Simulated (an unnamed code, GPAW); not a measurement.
**Accuracy in the optics of SnBr2 (model structure)**

Aim: to see which settings the spectrum of SnBr2 (model structure) depends on. The cell was made here by substitution or stacking, whether or not such a phase is known. The cell is first relaxed with the unnamed code.

Main program and level: GPAW 26.7.0; DFT, LDA, plane-wave PAW (GPAW data sets), scalar-relativistic, RPA, optical limit.

### 1. The starting structure

The cell holds 3 atoms: 1 Sn and 2 Br. Cell: a = 3.458 Å, b = 3.458 Å, c = 29.985 Å, α = 90.0°, β = 90.0°, γ = 120.0°. All Ti replaced by Sn in a single layer of TiBr2. Vacuum lies along c. The height across the vacuum is the one that the program set for its solve, not the one typed.

### 2. Relaxation

The structure was built or cut out here, so it is relaxed before any spectrum is computed.

This step: DFT, LDA, plane-wave PAW, default files, scalar-relativistic, relaxation (unnamed code).

Input file input.yaml:

```yaml
crystal:
  lattice:
    - [3.4575297512, 2.9e-09, 0.0]
    - [-1.7287648781, 2.9943085975, 0.0]
    - [0.0, 0.0, 19.246]
  atoms:
    - { symbol: Sn, position: [0.3333333333, 0.6666666667, 0.5] }
    - { symbol: Br, position: [0.0, 0.0, 0.58034465] }
    - { symbol: Br, position: [0.6666666667, 0.3333333333, 0.41965535] }
  periodic: [true, true, false]
kpoints:
  mp_grid: { grid: [7, 7, 1] }
scf:
  occupations: { method: fermi_dirac, width: 0.05 }
hamiltonian:
  xc: lda
output:
  forces: true
  stress: true
relax:
  f_tol: 0.02
  max_steps: 50
  cell: {}
```

On the command line:

```console
$ dft run input.yaml --threads 1 --pin off --max-ram 4096MiB --backend cpu --events-out ev --progress --plain --runs-dir out
```

Numbers of over 12 decimals in the logs are rounded to 6 here.

The log of the run:

```text
[...]
F+E_penalty+E_count = -11269.21096993 eV   max|allowed force component| = 5.075e-3 eV/Å   (the final SCF, on the basis selected at the relaxed cell)
  cell:  # Å, volume = 458.2560 Å³
    - [4.200828, 3.5153925573602297e-9, 0]
    - [-2.100414, 3.638024, 0]
    - [0, 0, 29.9852525356]
  atoms:
    - { symbol: Sn, position: [0.333333, 0.666667, 0.320924] }
    - { symbol: Br, position: [-1.3313129651984091e-18, 0, 0.376642] }
    - { symbol: Br, position: [0.666667, 0.333333, 0.265207] }
[key lines of the parts left out:]
SCF converged after 6 iterations
Free energy (F): -11269.210970 eV
Fermi energy:    -5.417606 eV
P = ½ c Tr σ = 0.0171 N/m
```

Elapsed: 34 s, on 1 thread of Arm Neoverse V1, shared host; peak memory 0.52 GiB.

With the open boundary the program solves in a cell lengthened to 30.0 Å along the normal; volumes below are of that cell.

Relaxation path:

| step | energy less that of the first step (eV) | largest force component (eV/Å) | volume (Å³) |
| --- | --- | --- | --- |
| 1 | 0.0000 | 5.4557 | 310.43 |
| 2 | -2.0354 | 2.7930 | 320.29 |
| 3 | -3.1037 | 0.7618 | 348.94 |
| 4 | -3.4053 | 0.1889 | 381.77 |
| 5 | -3.5283 | 0.0496 | 416.14 |
| 6 | -3.5466 | 0.0711 | 436.82 |
| 7 | -3.5474 | 0.0343 | 437.25 |
| 8 | -3.5477 | 0.0016 | 437.35 |
| 9* | -3.5864 | 0.0050 | 437.35 |
| 10 | -3.5968 | 0.0032 | 450.95 |
| 11 | -3.5984 | 0.0049 | 458.26 |
| 12* | -3.5991 | 0.0051 | 458.26 |

Relaxation steps marked * repeat the geometry before them on a plane-wave basis chosen anew for their cell, so energy and pressure can jump there.

The run keeps the 12 symmetry operations that it works with, so distortions that break them were not tested.

| cell as run | before | after | change |
| --- | --- | --- | --- |
| a (Å) | 3.458 | 4.201 | +21.5 % |
| b (Å) | 3.458 | 4.201 | +21.5 % |

The atoms that moved most (Å, along periodic axes as changes of fractional coordinates times the final cell, across vacuum about the mean position):

| atom | dx | dy | dz | length |
| --- | --- | --- | --- | --- |
| Br2 | 0.000 | 0.000 | 0.124 | 0.124 |
| Br3 | 0.000 | 0.000 | -0.124 | 0.124 |

The relaxed structure:

```
Sn Br
1.0
     4.20083    0.00000    0.00000
    -2.10041    3.63802    0.00000
     0.00000    0.00000   29.98525
Sn Br
1 2
Direct
  0.33333 0.66667 0.32092
  0.00000 0.00000 0.37664
  0.66667 0.33333 0.26521
```

The relaxation ends with a largest force component of 0.0051 eV/Å.

### 3. Ground state

First the ground state: is it a metal or has it a gap?

This step: DFT, LDA, plane-wave PAW (GPAW data sets), scalar-relativistic, ground state (GPAW 26.7.0).

The cell differs from the one that the last finished run ended in (c 29.985 → 19.246 Å).

Input file gs.py:

```python
from ase import Atoms
from ase.dft.bandgap import bandgap
from gpaw import GPAW, PW, FermiDirac

atoms = Atoms(['Sn', 'Br', 'Br'],
              cell=[[4.200828252686, 0.000000003511, 0.000000000000],
                    [-2.100414129384, 3.638023982006, 0.000000000000],
                    [0.000000000000, 0.000000000000, 19.246000000000]],
              scaled_positions=[[0.333333333333, 0.666666666667, 0.500000000000],
                                [1.000000000000, 1.000000000000, 0.586807389200],
                                [0.666666666667, 0.333333333333, 0.413192610800]],
              pbc=[True, True, False])
atoms.calc = GPAW(mode=PW(450), xc='LDA', kpts={'size': (6, 6, 1), 'gamma': True},
                  occupations=FermiDirac(0.05), maxiter=150, txt='gs.txt')
print('energy (eV)', atoms.get_potential_energy())
print('Fermi level (eV)', atoms.calc.get_fermi_level())
print('valence electrons', atoms.calc.get_number_of_electrons())
print('gap (eV)', bandgap(atoms.calc, output=None)[0])
print('direct gap (eV)', bandgap(atoms.calc, direct=True, output=None)[0])
atoms.calc.write('gs.gpw')
```

On the command line:

```console
$ OMP_NUM_THREADS=1 python gs.py
```

The log of the run:

```text
__  _  _
 | _ |_)|_||  |
 |__||  | ||/\| - 26.7.0

Versions:
  Python: 3.12.14
  ASE:    3.29.0
  Numpy:  2.5.5
  Scipy:  1.18.1
  Libxc:  7.0.0

Input parameters:
  mode=PW(ecut=450.000000),
  kpts=MonkhorstPack(size=(6, 6, 1), gamma=True),
  maxiter=150,
  occupations=Occupations(name='fermi-dirac', width=0.05, fixmagmom=False),
  xc=XC(name='LDA')

Diagonalizing LCAO Hamiltonian
Converting LCAO to pw mode

[...]
|         15 |         0.011 |     0.000 |
|         16 |         0.011 |     0.000 |

Gap: 2.016 eV
Transition (v -> c):
  (s=0, k=2, n=13, [0.33, -0.17, 0.00]) -> (s=0, k=0, n=14, [0.00, 0.00, 0.00])
Direct/indirect transitions are different
Direct gap: 2.526 eV
Transition at: (s=0, k=0, n=13, [0.00, 0.00, 0.00])
vacuum-level: 2.814  # V

--- standard output ---
energy (eV) -10.905741
Fermi level (eV) -2.619205
valence electrons 28.0
gap (eV) 2.015999
direct gap (eV) 2.526068
[key lines of the parts left out:]
Converged in 8 steps
Free energy:     -10.905741
dipole moment: (7.217497, 15.098907, -0.000018)  # |e|*Ang
```

Read-outs, printed or worked out from the files:

- energy: -10.91 eV
- Fermi energy: -2.619 eV
- gap on the k-mesh: 2.016 eV
- direct gap on the mesh: 2.526 eV
- electrons: 28

There is a gap, 2.02 eV on this mesh (points off the mesh can give less), so no carriers' term is needed.

### 4. Bands for the response

At the fixed density, many empty bands are solved on the mesh of the response, since the spectrum sums over them.

This step: DFT, LDA, plane-wave PAW (GPAW data sets), scalar-relativistic, bands at fixed density (GPAW 26.7.0).

Input file nscf.py:

```python
from ase.dft.bandgap import bandgap
from gpaw import GPAW, FermiDirac

calc = GPAW('gs.gpw').fixed_density(kpts={'size': (18, 18, 1), 'gamma': True}, nbands=64, convergence={'bands': 58},
                                    occupations=FermiDirac(0.001), txt='nscf.txt')
print('gap (eV)', bandgap(calc, output=None)[0])
print('direct gap (eV)', bandgap(calc, direct=True, output=None)[0])
print('top band over the Fermi level (eV)', min(calc.get_eigenvalues(kpt=k)[57] for k in range(len(calc.get_ibz_k_points()))) - calc.get_fermi_level())
calc.write('full.gpw', mode='all')
```

On the command line:

```console
$ OMP_NUM_THREADS=1 python nscf.py
```

The log of the run:

```text
Diagonalizing LCAO Hamiltonian
Converting LCAO to pw mode
convergence criteria:
- Maximum integral of absolute [eigenst]ate change: 4e-08 eV^2 / valence electron
maximum number of iterations: 150

SCF iterations
|iter     |      energy | eigst |  dens |
|iter:   1||             | +3.58 |       |
|iter:   2||             | +2.17 |       |
|iter:   3||             | +1.22 |       |
[...]
|iter:  13||             | -6.68 |       |
|iter:  14||             | -7.12 |       |
|iter:  15||             | -7.54c|       |
SCF steps: 15
  __  _  _
 | _ |_)|_||  |
 |__||  | ||/\| - 26.7.0

Versions:
  Python: 3.12.14
  ASE:    3.29.0
  Numpy:  2.5.5
  Scipy:  1.18.1
  Libxc:  7.0.0

Input parameters:
  mode=PW(ecut=450.000000),
  convergence={'bands': 58},
  gpts=array([21, 21, 96]),
  kpts=MonkhorstPack(size=(18, 18, 1), gamma=True),
  maxiter=150,
  nbands=64,
  occupations=Occupations(name='fermi-dirac', width=0.001, fixmagmom=False),
  parallel={},
  xc=XC(name='LDA')

--- standard output ---
gap (eV) 2.015999
direct gap (eV) 2.526068
top band over the Fermi level (eV) 17.500298
```

### 5. Dielectric function, RPA

Local fields let the induced charge screen the field inside the cell, which as a rule lowers ε, most along directions where the density is uneven.

This step: DFT, LDA, plane-wave PAW (GPAW data sets), scalar-relativistic, RPA, optical limit (GPAW 26.7.0).

Input file df.py:

```python
from gpaw.response.df import DielectricFunction

df = DielectricFunction('full.gpw', frequencies={'type': 'nonlinear', 'domega0': 0.03, 'omega2': 8},
                        ecut=50,
                        eta=0.1,
                        nbands=58,
                        truncation='2D',
                        txt='df.txt')
for direction in ['x', 'z']:
    df.get_polarizability(xc='RPA', direction=direction, filename=f'df_{direction}.csv')
```

On the command line:

```console
$ OMP_NUM_THREADS=1 python df.py
```

The log of the run:

```text
Using integrator: PointIntegrator
NonLinearFrequencyDescriptor(from 0.000 to 40.815 eV, 438 points)
Nonperiodic BCs:  [False False  True]
Using integrator: PointIntegrator
NonLinearFrequencyDescriptor(from 0.000 to 40.815 eV, 438 points)
Nonperiodic BCs:  [False False  True]

Calculating chi0 body with:
    Ground state adapter containing:
    Number of spins: 1
    Number of kpoints: 324
    Number of irreducible kpoints: 37
    Number of completely occupied states: 14
    Number of partially occupied states: 14

    Linear response parametrization:
    q_c: [0.0, 0.0, 0.0]
[...]
Calculating chi0 optical extensions with:
    Ground state adapter containing:
    Number of spins: 1
    Number of kpoints: 324
    Number of irreducible kpoints: 37
    Number of completely occupied states: 14
    Number of partially occupied states: 14

    Linear response parametrization:
    Number of frequency points: 438
    Planewave cutoff: 50.0
    Number of bands: 58
    Number of planewaves: 257
    Broadening (eta): 0.1
Integrating chi0 head and wings.

Symmetries of q_c:
    Direct symmetries (Uq -> q): 6
    Indirect symmetries (TUq -> q): 6
In total 12 allowed symmetries.

37 groups of equivalent kpoints. 88.580247% reduction.

Integral kind: spectral function wings
```

Read-outs, printed or worked out from the files:

```
static polarisability along x : 2.361 Å
strongest absorbance peak     : 4.653 eV
peak absorbance               : 17.97 %
```

The absorbance of the free sheet, E ∥ x has structure finer than the step of the table below, so its rows give means over 0.5 eV, whole bins alone (the curve runs from 0 to 17.5 eV). Peaks (eV: height): 4.65: 18.0, 6.28: 11.2, 9.68: 7.26.

Values under the direct gap are tails of Lorentzian lines. Table of absorbance of the free sheet, E ∥ x by photon energy; means over each step:

| photon energy (eV) | absorbance of the free sheet, E ∥ x (%) |
| --- | --- |
| 0.5 | 0.00361 |
| 1.0 | 0.0149 |
| 1.5 | 0.0395 |
| 2.0 | 0.0948 |
| 2.5 | 0.326 |
| 3.0 | 1.66 |
| 3.5 | 4.17 |
| 4.0 | 9.78 |
| 4.5 | 16.7 |
| 5.0 | 11.8 |
| 5.5 | 8.14 |
| 6.0 | 9.33 |
| 6.5 | 9.14 |
| 7.0 | 4.43 |
| 7.5 | 3.06 |
| 8.0 | 3.55 |
| 8.5 | 4.66 |
| 9.0 | 6.56 |
| 9.5 | 6.37 |
| 10.0 | 5.89 |
| 10.5 | 5.11 |
| 11.0 | 4.81 |
| 11.5 | 6.08 |
| 12.0 | 5.32 |
| 12.5 | 4.56 |
| 13.0 | 3.90 |
| 13.5 | 3.78 |
| 14.0 | 4.00 |
| 14.5 | 3.37 |
| 15.0 | 3.46 |
| 15.5 | 2.99 |
| 16.0 | 3.04 |
| 16.5 | 2.67 |
| 17.0 | 2.84 |

### 6. Scissors of 0.5 eV

A scissors shift moves all empty bands up rigidly, as a cheap stand-in for the quasiparticle correction.

df.py: that of step 5 with these lines changed.

```diff
@@ -7,4 +7,5 @@
                         truncation='2D',
+                        eshift=0.5,
                         txt='df.txt')
-for direction in ['x', 'z']:
+for direction in ['x']:
     df.get_polarizability(xc='RPA', direction=direction, filename=f'df_{direction}.csv')
```

On the command line:

```console
$ OMP_NUM_THREADS=1 python df.py
```

The log of the run:

```text
Using integrator: PointIntegrator
NonLinearFrequencyDescriptor(from 0.000 to 40.815 eV, 438 points)
Nonperiodic BCs:  [False False  True]
Using integrator: PointIntegrator
NonLinearFrequencyDescriptor(from 0.000 to 40.815 eV, 438 points)
Nonperiodic BCs:  [False False  True]

Calculating chi0 body with:
    Ground state adapter containing:
    Number of spins: 1
    Number of kpoints: 324
    Number of irreducible kpoints: 37
    Number of completely occupied states: 14
    Number of partially occupied states: 14

    Linear response parametrization:
    q_c: [0.0, 0.0, 0.0]
[...]
Calculating chi0 optical extensions with:
    Ground state adapter containing:
    Number of spins: 1
    Number of kpoints: 324
    Number of irreducible kpoints: 37
    Number of completely occupied states: 14
    Number of partially occupied states: 14

    Linear response parametrization:
    Number of frequency points: 438
    Planewave cutoff: 50.0
    Number of bands: 58
    Number of planewaves: 257
    Broadening (eta): 0.1
Integrating chi0 head and wings.

Symmetries of q_c:
    Direct symmetries (Uq -> q): 6
    Indirect symmetries (TUq -> q): 6
In total 12 allowed symmetries.

37 groups of equivalent kpoints. 88.580247% reduction.

Integral kind: spectral function wings
```

Numbers from this step:

| Property | Result |
| --- | --- |
| static polarisability along x | 2.164 Å |
| strongest absorbance peak | 5.088 eV |
| peak absorbance | 19.57 % |

The absorbance of the free sheet has structure finer than the step of the table below, so its rows give means over 0.5 eV, whole bins alone (the curve runs from 0 to 17.5 eV). Peaks (eV: height): base run 4.65: 18.0, 6.28: 11.2, 9.68: 7.26; scissors of 0.5 eV 5.08: 19.6, 6.82: 11.9, 10.24: 7.58.

The runs together. Table of absorbance of the free sheet by photon energy; means over each step:

| photon energy (eV) | base run (%) | scissors of 0.5 eV (%) |
| --- | --- | --- |
| 0.5 | 0.00361 | 0.00259 |
| 1.0 | 0.0149 | 0.0105 |
| 1.5 | 0.0395 | 0.0264 |
| 2.0 | 0.0948 | 0.0569 |
| 2.5 | 0.326 | 0.123 |
| 3.0 | 1.66 | 0.396 |
| 3.5 | 4.17 | 1.93 |
| 4.0 | 9.78 | 4.73 |
| 4.5 | 16.7 | 10.9 |
| 5.0 | 11.8 | 18.2 |
| 5.5 | 8.14 | 12.9 |
| 6.0 | 9.33 | 8.84 |
| 6.5 | 9.14 | 10.1 |
| 7.0 | 4.43 | 9.81 |
| 7.5 | 3.06 | 4.76 |
| 8.0 | 3.55 | 3.26 |
| 8.5 | 4.66 | 3.78 |
| 9.0 | 6.56 | 4.94 |
| 9.5 | 6.37 | 6.93 |
| 10.0 | 5.89 | 6.70 |
| 10.5 | 5.11 | 6.21 |
| 11.0 | 4.81 | 5.37 |
| 11.5 | 6.08 | 5.05 |
| 12.0 | 5.32 | 6.38 |
| 12.5 | 4.56 | 5.58 |
| 13.0 | 3.90 | 4.78 |
| 13.5 | 3.78 | 4.08 |
| 14.0 | 4.00 | 3.95 |
| 14.5 | 3.37 | 4.17 |
| 15.0 | 3.46 | 3.52 |
| 15.5 | 2.99 | 3.60 |
| 16.0 | 3.04 | 3.11 |
| 16.5 | 2.67 | 3.16 |
| 17.0 | 2.84 | 2.77 |

The static polarisability goes from 2.36 to 2.16 Å and the strongest peak goes from 4.65 to 5.09 eV.

### 7. Local-field cutoff, 100 eV

The size of the dielectric matrix is changed.

Input file df.py:

```python
from gpaw.response.df import DielectricFunction

df = DielectricFunction('full.gpw', frequencies={'type': 'nonlinear', 'domega0': 0.03, 'omega2': 8},
                        ecut=100,
                        eta=0.1,
                        nbands=58,
                        truncation='2D',
                        txt='df.txt')
for direction in ['z']:
    df.get_polarizability(xc='RPA', direction=direction, filename=f'df_{direction}.csv')
```

On the command line:

```console
$ OMP_NUM_THREADS=1 python df.py
```

The log of the run:

```text
Using integrator: PointIntegrator
NonLinearFrequencyDescriptor(from 0.000 to 40.815 eV, 438 points)
Nonperiodic BCs:  [False False  True]
Using integrator: PointIntegrator
NonLinearFrequencyDescriptor(from 0.000 to 40.815 eV, 438 points)
Nonperiodic BCs:  [False False  True]

Calculating chi0 body with:
    Ground state adapter containing:
    Number of spins: 1
    Number of kpoints: 324
    Number of irreducible kpoints: 37
    Number of completely occupied states: 14
    Number of partially occupied states: 14

    Linear response parametrization:
    q_c: [0.0, 0.0, 0.0]
[...]
Calculating chi0 optical extensions with:
    Ground state adapter containing:
    Number of spins: 1
    Number of kpoints: 324
    Number of irreducible kpoints: 37
    Number of completely occupied states: 14
    Number of partially occupied states: 14

    Linear response parametrization:
    Number of frequency points: 438
    Planewave cutoff: 100.0
    Number of bands: 58
    Number of planewaves: 673
    Broadening (eta): 0.1
Integrating chi0 head and wings.

Symmetries of q_c:
    Direct symmetries (Uq -> q): 6
    Indirect symmetries (TUq -> q): 6
In total 12 allowed symmetries.

37 groups of equivalent kpoints. 88.580247% reduction.

Integral kind: spectral function wings
```

The Im polarisability per area has structure finer than the step of the table below, so its rows give means over 0.5 eV, whole bins alone (the curve runs from 0 to 17.5 eV). Peaks (eV: height): base run 8.21: 0.405, 11.48: 0.396, 14.59: 0.601, 16.85: 0.889; local-field cutoff, 100 eV 8.21: 0.401, 11.48: 0.396, 14.59: 0.601, 16.85: 0.882.

The runs together. Im polarisability per area against photon energy; means over each step:

| photon energy (eV) | base run (Å) | local-field cutoff, 100 eV (Å) |
| --- | --- | --- |
| 0.5 | 2.1e-4 | 2.1e-4 |
| 1.0 | 4.4e-4 | 4.3e-4 |
| 1.5 | 7.1e-4 | 7.0e-4 |
| 2.0 | 0.00116 | 0.00115 |
| 2.5 | 0.00422 | 0.00409 |
| 3.0 | 0.00824 | 0.00799 |
| 3.5 | 0.00967 | 0.00934 |
| 4.0 | 0.00589 | 0.00573 |
| 4.5 | 0.00773 | 0.00726 |
| 5.0 | 0.0174 | 0.0169 |
| 5.5 | 0.0339 | 0.0326 |
| 6.0 | 0.0301 | 0.0304 |
| 6.5 | 0.0395 | 0.0393 |
| 7.0 | 0.0287 | 0.0285 |
| 7.5 | 0.0467 | 0.0450 |
| 8.0 | 0.252 | 0.239 |
| 8.5 | 0.236 | 0.242 |
| 9.0 | 0.190 | 0.192 |
| 9.5 | 0.196 | 0.199 |
| 10.0 | 0.137 | 0.138 |
| 10.5 | 0.154 | 0.155 |
| 11.0 | 0.209 | 0.209 |
| 11.5 | 0.328 | 0.328 |
| 12.0 | 0.190 | 0.190 |
| 12.5 | 0.273 | 0.273 |
| 13.0 | 0.402 | 0.403 |
| 13.5 | 0.466 | 0.466 |
| 14.0 | 0.566 | 0.566 |
| 14.5 | 0.570 | 0.571 |
| 15.0 | 0.469 | 0.466 |
| 15.5 | 0.552 | 0.549 |
| 16.0 | 0.673 | 0.670 |
| 16.5 | 0.813 | 0.804 |
| 17.0 | 0.838 | 0.833 |

(Part 1 of 2 ends here.)

[Machine, clock and banner lines and Python warnings are left out of the logs.]

[Logs are printed without paths, hosts, clocks, repeated set-up lines and the standing remarks that a program may print on its own settings, such as how far it seeks lower states.]

[Hosts, paths, dates, database ids (printed as entryN), source tags and the programs' standing remarks are cut or masked in the printed files.]
